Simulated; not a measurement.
## Where H_i (antibonding, by C) puts its levels in the gap of SiC (P6_3mc)

Aim: at which Fermi levels does H_i (antibonding, by C) in SiC (P6_3mc) change its charge? The model is a cell of 108 host atoms with 1 H put in.

Program: an electronic-structure code. Level of theory: place-levels on r2SCAN runs: charge-transition levels and formation energies with image-charge correction and potential alignment at the atomic sites; PAW set soft_1. Results are calculated unless marked as measured.

### Step 1. The starting structure

The cell holds 109 atoms: 54 Si, 54 C and 1 H. Its edges and angles: a = 9.513 Å, b = 9.513 Å, c = 15.561 Å, α = 90.0°, β = 90.0°, γ = 120.0°. It derives from SiC (space group P6_3mc). Nearest the centre at fractional (0.491, 0.509, 0.566): H109 at 0.00 Å, C59 at 1.13 Å, Si51 at 1.90 Å, Si101 at 1.90 Å, Si53 at 1.90 Å, C57 at 2.34 Å, C23 at 2.34 Å, C71 at 2.34 Å.

The host's dielectric constants go in as inputs: (7.09, 7.09, 7.35) for the electrons alone, (10.43, 10.43, 10.95) with the ions, computed on the host (DFPT, PBEsol, on the r2SCAN cell), and a cell off the functional's own equilibrium shifts the ionic part.

The relaxed host is scaled by +3.0 % along all axes; the dielectric constants are those of the unstrained host.

The cell's shortest repeat is 9.5 Å.

### Step 2. Charge states

Levels follow from differences of total energies between charge states, each relaxed by itself.

Each atom starts 0.05 Å or so off its site in a random direction: a symmetric start keeps its symmetry, and would miss off-centre moves and Jahn–Teller distortions. Forces are taken at one point at (¼, ¼, ¼). The cell holds 1 electron more than the neutral one, with a uniform background that keeps it neutral on the whole.

The sampling was tested on the host first: at the k-points planned (1x1x1 shifted 0.25 0.25 0.25) its energy lies -0.040 eV an atom from the dense-mesh value, a large miss, so this sampling is coarse for the host.

One of the inputs; charge, spin and start change from state to state.

File qm1.relax/input.yaml:

```yaml
crystal:
  lattice:
    - [9.51307478, 0.0, 0.0]
    - [-4.75653739, 8.23856442, 0.0]
    - [0.0, 0.0, 15.56110033]
  atoms:
    - { symbol: Si, position: [0.11111111, 0.22222222, 0.8329854] }
    - { symbol: Si, position: [0.22222222, 0.11111111, 0.3329854] }
    - { symbol: Si, position: [0.22222222, 0.11111111, 0.66650102] }
[... 7 atom lines left out ...]
    - { symbol: C, position: [0.22222222, 0.11111111, 0.54152848] }
[... 3 atom lines left out ...]
    - { symbol: Si, position: [0.22222222, 0.44444444, 0.66650102] }
[... 7 atom lines left out ...]
    - { symbol: C, position: [0.22222222, 0.44444444, 0.54152848] }
[... 21 atom lines left out ...]
    - { symbol: C, position: [0.44444444, 0.22222222, 0.70799668] }
[... 5 atom lines left out ...]
    - { symbol: Si, position: [0.55555556, 0.44444444, 0.66650102] }
[... 1 atom line left out ...]
    - { symbol: Si, position: [0.33333333, 0.33333333, 0.49972248] }
[... 2 atom lines left out ...]
    - { symbol: C, position: [0.33333333, 0.33333333, 0.37436694] }
    - { symbol: C, position: [0.44444444, 0.55555556, 0.70799668] }
[... 1 atom line left out ...]
    - { symbol: C, position: [0.55555556, 0.44444444, 0.54152848] }
[... 3 atom lines left out ...]
    - { symbol: Si, position: [0.55555556, 0.77777778, 0.66650102] }
[... 1 atom line left out ...]
    - { symbol: Si, position: [0.33333333, 0.66666667, 0.49972248] }
[... 5 atom lines left out ...]
    - { symbol: C, position: [0.55555556, 0.77777778, 0.54152848] }
[... 17 atom lines left out ...]
    - { symbol: Si, position: [0.66666667, 0.33333333, 0.49972248] }
[... 3 atom lines left out ...]
    - { symbol: C, position: [0.77777778, 0.55555556, 0.70799668] }
[... 5 atom lines left out ...]
    - { symbol: Si, position: [0.88888889, 0.77777778, 0.66650102] }
[... 1 atom line left out ...]
    - { symbol: Si, position: [0.66666667, 0.66666667, 0.49972248] }
[... 2 atom lines left out ...]
    - { symbol: C, position: [0.66666667, 0.66666667, 0.37436694] }
[... 2 atom lines left out ...]
    - { symbol: C, position: [0.88888889, 0.77777778, 0.54152848] }
[... 1 atom line left out ...]
    - { symbol: H, position: [0.490717, 0.509283, 0.565909] }
  host:
    repeats: [3, 3, 1]
    atoms:
      - { symbol: Si, position: [0.33333333, 0.66666667, 0.8329854] }
      - { symbol: Si, position: [0.66666667, 0.33333333, 0.3329854] }
      # ... 10 more atoms of the perfect host
total_charge: -1
basis:
  ecutwfc: 500
  xc_grid: 2
hamiltonian:
  xc: r2scan
  pseudopotentials: { kind: paw, paw: { folder: soft_1 } }
kpoints:
  mp_grid: { grid: [1, 1, 1], shift: [0.25, 0.25, 0.25] }
scf:
  occupations: { method: fixed }
  max_iter: 60
output:
  forces: true
  charged_corrections:
    epsilon: [7.09, 7.09, 7.35]
    static_epsilon: [10.43, 10.43, 10.95]
    defect_position: [0.490717, 0.509283, 0.565909]
relax:
  f_tol: 0.02
  max_steps: 80
  random_displacement: { amplitude: 0.05, seed: 2842 }
checkpoint:
  write: "../qm1.relax.run"
  compress: false
  write_wavefunctions: true
  write_every: 100000
```

Run with:

```
> dft run input.yaml --threads 4 --pin off --max-ram 15073MiB --backend cpu --events-out ev --progress --plain --runs-dir out
```

The relaxed structure is kept and the sampling changed to a 2×2×2 shifted mesh.

The run of this state that the levels use, under r2SCAN:

File qm1.point/input.yaml:

```yaml
crystal:
  checkpoint: "../qm1.relax.run"
  host: checkpoint
total_charge: -1
basis:
  ecutwfc: 500
  xc_grid: 2
hamiltonian:
  xc: r2scan
  pseudopotentials: { kind: paw, paw: { folder: soft_1 } }
kpoints:
  mp_grid: { grid: [2, 2, 2], shift: [0.5, 0.5, 0.5] }
scf:
  occupations: { method: fermi_dirac, width: 0.01 }
  max_iter: 60
output:
  forces: true
  eigenvalues: true
  charged_corrections:
    epsilon: [7.09, 7.09, 7.35]
    static_epsilon: [10.43, 10.43, 10.95]
    defect_position: [0.490717, 0.509283, 0.565909]
  eigenstates: { localisation: true }
  populations: true
  band_densities: [{ bands: [v1, v1] }, { bands: [c1, c1] }]
  write_density: true
  write_potential: true
  volumetric_format: npy
checkpoint:
  read: "../qm1.relax.run"
  write: "../qm1.point.run"
  compress: false
  write_wavefunctions: false
  write_every: 100000
```

Relaxations under r2SCAN at one point at (¼, ¼, ¼); times on 4 threads of Arm Neoverse V2, shared host:

```
charge  moment (μB)  occupations    outcome  steps  largest displacement against the far atoms (Å)     time
    −1            0        fixed  converged     13                                            1.14  5.9 min
     0            1        fixed  converged     16                                            1.12   17 min
    +1            0        fixed  converged     19                                            0.72  7.4 min
    −1            2        fixed  converged     12                                            1.12   13 min
```

Single points under r2SCAN at a 2×2×2 shifted mesh; times on 4 threads of Arm Neoverse V2, shared host:

```
charge  moment (μB)  occupations    outcome     time
    −1            0  fermi-dirac  converged  3.4 min
     0            1  fermi-dirac  converged  8.5 min
    +1            0  fermi-dirac  converged  3.5 min
    −1            2  fermi-dirac  converged   11 min
```

Distances (Å) from H109 to the nearest atoms after relaxation with r2SCAN:

```
charge  moment (μB)      1.       2.       3.       4.       5.       6.
    −1            0  C 1.09  Si 1.92  Si 2.40  Si 2.41  Si 2.41   C 2.61
    −1            2  C 1.10  Si 1.82  Si 2.40  Si 2.41  Si 2.41   C 2.61
     0            1  C 1.10  Si 1.82  Si 2.37  Si 2.42  Si 2.43   C 2.58
    +1            0  C 1.11  Si 1.69  Si 2.26  Si 2.28   C 2.33  Si 2.71
```

### Step 3. Levels against the band edges, r2SCAN

A charged cell interacts with its images and the background, and its potential has another zero than the host's. place-levels removes the first by a point-charge model, screened by the static dielectric constant since the ions have relaxed around the charge, and the second by comparing potentials at atoms far from the defect.

The host is a run of the defect-free crystal in the same cutoffs, grids and k-points, so that basis and sampling errors cancel in part in the differences. The host is run in a cell of 12 atoms on a matching mesh. Its band edges are searched through the zone by a band path, so the gap is smaller than, or equal to, that on the mesh. Chemical potentials are energies per atom of H (H2 molecule), run with the same functional and cutoff.

File levels.point.yaml:

```yaml
host:
  run: host.point.run
states: [qm1.point.run, q0_M1.point.run, qp1.point.run, qm1_M2.point.run]
geometry_from:
  qm1.point.run: qm1.relax.run
  q0_M1.point.run: q0_M1.relax.run
  qp1.point.run: qp1.relax.run
  qm1_M2.point.run: qm1_M2.relax.run
  host.point.run: host.relax.run
chemical_potentials:
  H:
    energy: -15.945394
    dataset: "<sha256 of the dataset>"
epsilon: [7.09, 7.09, 7.35]
static_epsilon: [10.43, 10.43, 10.95]
vertical:
  - { from: qm1.point.run, to: qm1.point_neutral.run }
  - { from: qp1.point.run, to: qp1.point_neutral.run }
  - { from: qm1_M2.point.run, to: qm1_M2.point_neutral.run }
```

Run with:

```
> dft place-levels levels.point.yaml -- --threads 4 --pin off --max-ram 15073MiB
```

Numbers of over 12 decimals in the logs are rounded to 6 here.

What it wrote:

```text
[... repeated set-up lines and file paths are left out, and long positions are rounded to six places ...]
(+1/0) 1.699 eV above the valence edge, 0.659 eV under the conduction edge
(0/-1) 2.108 eV above the valence edge, 0.250 eV under the conduction edge
formation energy of charge +1: +0.750 eV with the Fermi level at the valence edge
formation energy of charge 0: +2.449 eV with the Fermi level at the valence edge
formation energy of charge -1: +4.557 eV with the Fermi level at the valence edge
vertical -1 to 0: no energy, since no alignment is typed
  the change from vertical[0].from (qm1.point.run) to vertical[0].to (qm1.point_neutral.run): by its potential at epsilon [7.09, 7.09, 7.35] it stands at 0.549 0.452 0.759, with an rms radius of about 2.7 Å (1.6 1.6 1.6 Å across the planes of the cell's [...]
vertical +1 to 0: no energy, since no alignment is typed
  the change from vertical[1].from (qp1.point.run) to vertical[1].to (qp1.point_neutral.run): by its potential at epsilon [7.09, 7.09, 7.35] it stands at 0.672 0.786 0.526, with an rms radius of about 3.1 Å (1.7 2.0 1.7 Å across the planes of the cell's [...]
vertical -1 to 0: no energy, since no alignment is typed
  the change from vertical[2].from (qm1_M2.point.run) to vertical[2].to (qm1_M2.point_neutral.run): by its potential at epsilon [7.09, 7.09, 7.35] it is spread over the cell along a vector, with an rms radius of about 6.8 Å (4.0 4.0 3.9 Å across the planes of [...]
  edges by r2scan, gap 2.358 eV; the host is sampled to repeats of 19.03 Å
  the defect's cells are sampled to repeats of 19.03 Å, like sampling
  charge +1: -48149.5849 eV with its correction of +0.183 eV, at epsilon [10.43, 10.43, 10.95], aligned at sites: +0.0069 eV, mean over 69 atomic sites at or beyond 4.76 Å from the defect at [0.4907, 0.5093, 0.5659], with +0.001972 for the charge's moments [...]
  charge 0: +0.011 eV for its dipole among its images, +0.000 omitted
  charge -1: -48129.0753 eV with its correction of +0.071 eV, at epsilon [10.43, 10.43, 10.95], aligned at sites: +0.0903 eV, mean over 69 atomic sites at or beyond 4.76 Å from the defect at [0.4907, 0.5093, 0.5659], with -0.000862 for the charge's moments [...]
  charge -1: states[3] (qm1_M2.point.run) stands 0.520 eV higher, with a moment of 2.00 μB against 0.00
  states[3] (qm1_M2.point.run): levels filled in part (TS 0.005 eV): its energy is of no whole electron's
  of states[2] (qp1.point.run): it parts from the run at its places by a charge that spreads by about 2 Å along one vector (1.4 Å or more is wide), by its potential at epsilon [7.09, 7.09, 7.35], taken for that of held ions (one typed too small widens it), [...]
  of states[1] (q0_M1.point.run): stability_check_not_made
  of states[0] (qm1.point.run): it parts from the run at its places by a charge that spreads by about 1.6 Å along one vector (1.4 Å or more is wide), by its potential at epsilon [7.09, 7.09, 7.35], taken for that of held ions (one typed too small widens it), [...]
  of states[3] (qm1_M2.point.run): how wide its charge is, is not read beside other atoms or cores, and a band state would take no correction. [...]
  of vertical[0].from (qm1.point.run): it parts from the run at its places by a charge that spreads by about 1.6 Å along one vector (1.4 Å or more is wide), by its potential at epsilon [7.09, 7.09, 7.35], taken for that of held ions (one typed too small [...]
  of vertical[0].to (qm1.point_neutral.run): stability_check_not_made
  of vertical[1].from (qp1.point.run): it parts from the run at its places by a charge that spreads by about 2 Å along one vector (1.4 Å or more is wide), by its potential at epsilon [7.09, 7.09, 7.35], taken for that of held ions (one typed too small widens [...]
  of vertical[1].to (qp1.point_neutral.run): stability_check_not_made
  vertical[2].from (qm1_M2.point.run): levels filled in part (TS 0.005 eV): its energy is of no whole electron's
  of vertical[2].from (qm1_M2.point.run): its sublattices stand up to 0.0257 Å off the host's, which by the two runs' forces adds about +0.02 eV to its energy against the host's, and moves the band edges: relax the crystal first, and build the cells on it; [...]
  of vertical[2].to (qm1_M2.point_neutral.run): stability_check_not_made
```

Run time: 0.6 s. Hardware: 4 threads of Arm Neoverse V2, shared host.

Levels between the charges placed, in eV above the valence top:

```
        gap (eV)  (+1/0)  (0/−1)
r2SCAN      2.36    1.70    2.11
```

Corrections by state:

```
charge  moment (μB)  image terms and alignment (eV)  band filling (eV)                                  ε used  over the lowest of its charge, as the program ranks them, band filling apart (eV)
    +1          0.0                           0.183                  -  (10.43, 10.43, 10.95) along x, y and z                                                                              0.000
     0          1.0                           0.011                  -                                       -                                                                              0.000
    −1          0.0                           0.071                  -  (10.43, 10.43, 10.95) along x, y and z                                                                              0.000
    −1          2.0                           0.036                  -  (10.43, 10.43, 10.95) along x, y and z                                                                              0.520
```

The charged structures listed were also run neutral, and place-levels reads from each pair, by the potential or the spins, how wide the charge is by which they differ; that can be the carrier of either run.

```
charge  rms radius (Å)  spread where it is widest against the cell (Å)  wide from (Å)  reading
    +1             3.1                                            2.00           1.43     wide
    −1             2.7                                            1.55           1.43     wide
```

The neutral runs of these pairs need not share the spin of the lowest neutral state, and very wide values only mean spread over the cell.

From the program's caveats on the states, each cut to its opening words:

- charge +1: it parts from the run at its places by a charge that spreads by about 2 Å along one vector (1.4 Å or more is wide), by its potential at epsilon [7.09, 7.09, [...]
- charge 0 (1 μB), −1 (2 μB): flagged: stability check not made
- charge −1: it parts from the run at its places by a charge that spreads by about 1.6 Å along one vector (1.4 Å or more is wide), by its potential at epsilon [7.09, 7.09, [...]
- charge −1: its alignment with the host at atomic sites is doubtful: the mean over the far sites moves by -0.0590 eV from their farther parts to their nearer, more than [...]
- charge −1 (2 μB): how wide its charge is, is not read beside other atoms or cores, and a band state would take no correction
- charge −1 (2 μB): its alignment with the host at atomic sites is doubtful: the mean over the far sites moves by -0.1549 eV from their farther parts to their nearer, more than [...]
- charge −1 (2 μB): its sublattices stand up to 0.0257 Å off the host's, which by the two runs' forces adds about +0.02 eV to its energy against the host's, and moves the band [...]
- charge −1 (2 μB): its moments are held at its close (magnetization.spin_locking), by a field of 0.187 eV a Bohr magneton, and its energy and levels are of the state that this [...]

Chemical potentials of the elements' reference phases, run alike. Formation energy by charge state (elemental references; gap 2.36 eV):

```
charge  at valence top (eV)  at conduction bottom (eV)  correction included (eV)
    +1                 0.75                       3.11                      0.18
     0                 2.45                       2.45                      0.01
    −1                 4.56                       2.20                      0.07
```

(Fermi level (eV), lowest formation energy (eV)): (0.00, 0.75), (0.21, 0.96), (0.43, 1.18), (0.64, 1.39), (0.86, 1.61), (1.07, 1.82), (1.29, 2.04), (1.50, 2.25), (1.72, 2.45), (1.93, 2.45), (2.14, 2.41), (2.36, 2.20)

### Step 4. Effect of the sampling

The relaxations' own energies give the levels at their sampling, for comparison.

File levels.relax_mesh.yaml:

```yaml
host:
  run: host.relax.run
states: [qm1.relax.run, q0_M1.relax.run, qp1.relax.run, qm1_M2.relax.run]
chemical_potentials:
  H:
    energy: -15.945394
    dataset: "<sha256 of the dataset>"
```

Run with:

```
> dft place-levels levels.relax_mesh.yaml -- --threads 4 --pin off --max-ram 15073MiB
```

What it wrote:

```text
(+1/0) 1.804 eV above the valence edge, 0.564 eV under the conduction edge
(0/-1) 2.120 eV above the valence edge, 0.248 eV under the conduction edge
formation energy of charge +1: +0.741 eV with the Fermi level at the valence edge
formation energy of charge 0: +2.545 eV with the Fermi level at the valence edge
formation energy of charge -1: +4.665 eV with the Fermi level at the valence edge
  edges by r2scan, gap 2.368 eV; the host is sampled to repeats of 16.48 Å
[... the lines on each state left out ...]
```

Run time: 0.18 s. Hardware: 4 threads.

Levels between neighbouring charges, in eV above the valence top:

```
                        gap (eV)  (+1/0)  (0/−1)
one point at (¼, ¼, ¼)      2.37    1.80    2.12
  a 2×2×2 shifted mesh      2.36    1.70    2.11
```

Going from one point at (¼, ¼, ¼) to a 2×2×2 shifted mesh moves the levels that carry no band-filling term by up to 0.10 eV and formation energies against the elements by up to 0.11 eV.

### Step 5. Outcome

| Property | Result |
| --- | --- |
| gap of the host | 2.36 eV (r2SCAN) |
| level (plus 1/0) | 1.70 eV above the valence top |
| level (0/minus 1) | 2.11 eV above the valence top |
| lowest of the charges placed, just above the valence top (0.02 eV) | +1 |
| lowest of the charges placed, just below the conduction bottom (0.02 eV) | −1 |
| lowest formation energy at mid-gap of the charges run, elemental references | 1.93 eV |
| standing of these levels | doubtful, see below |

In words: Of the charges placed (−1, 0 and +1), the lowest changes at 1.70 eV (+1/0) and 2.11 eV (0/−1) above the valence top, in a gap of 2.36 eV. A neutral run at a charged structure lies 0.07 eV below the neutral state placed. Unless it holds a band carrier, charge 0 isn't at its lowest here, and with that energy the steps would read (+1/0) 1.63 eV and (0/−1) 2.18 eV, which can change which charges are lowest. Charges above +1 and below −1 were not placed, so these runs say nothing of levels that involve them. States placed: +1 at 0 μB; 0 at 1 μB; −1 at 0 μB and 2 μB. Other spin states or structures, where not listed, weren't placed. At charge −1 and 0 the atom put in ends up to 1.1 Å from its starting place, so the name tells the start alone and the levels can join different sites. H is taken at its element; compounds, which aren't counted here, bound the chemical potentials and would shift these formation energies. Going from one point at (¼, ¼, ¼) to a 2×2×2 shifted mesh moves the levels that carry no band-filling term by up to 0.10 eV and formation energies against the elements by up to 0.11 eV. The program doubts the alignment of potentials for at least one state, a sign that the cell is small. Limits: r2SCAN makes the gap too small and tends to spread out bound carriers; force components of up to 0.15 eV/Å remain in a run at the final settings.

[Logs are printed without paths, hosts, clocks, repeated set-up lines and the standing remarks that a program may print on its own settings, such as how far it seeks lower states.]

[Hosts, paths, dates, database ids (printed as entryN), source tags and the programs' standing remarks are cut or masked in the printed files.]

[Where a table of states has a column of steps, it counts the stored structures, which are thinned; the runs took as many ionic steps or more.]

[A defect's name tells the site on which it was built; relaxed atoms can leave that site.]

[For some hosts the program warned that the k-mesh of the response run may be too coarse for force constants and the static dielectric constant; such warnings are not shown here.]
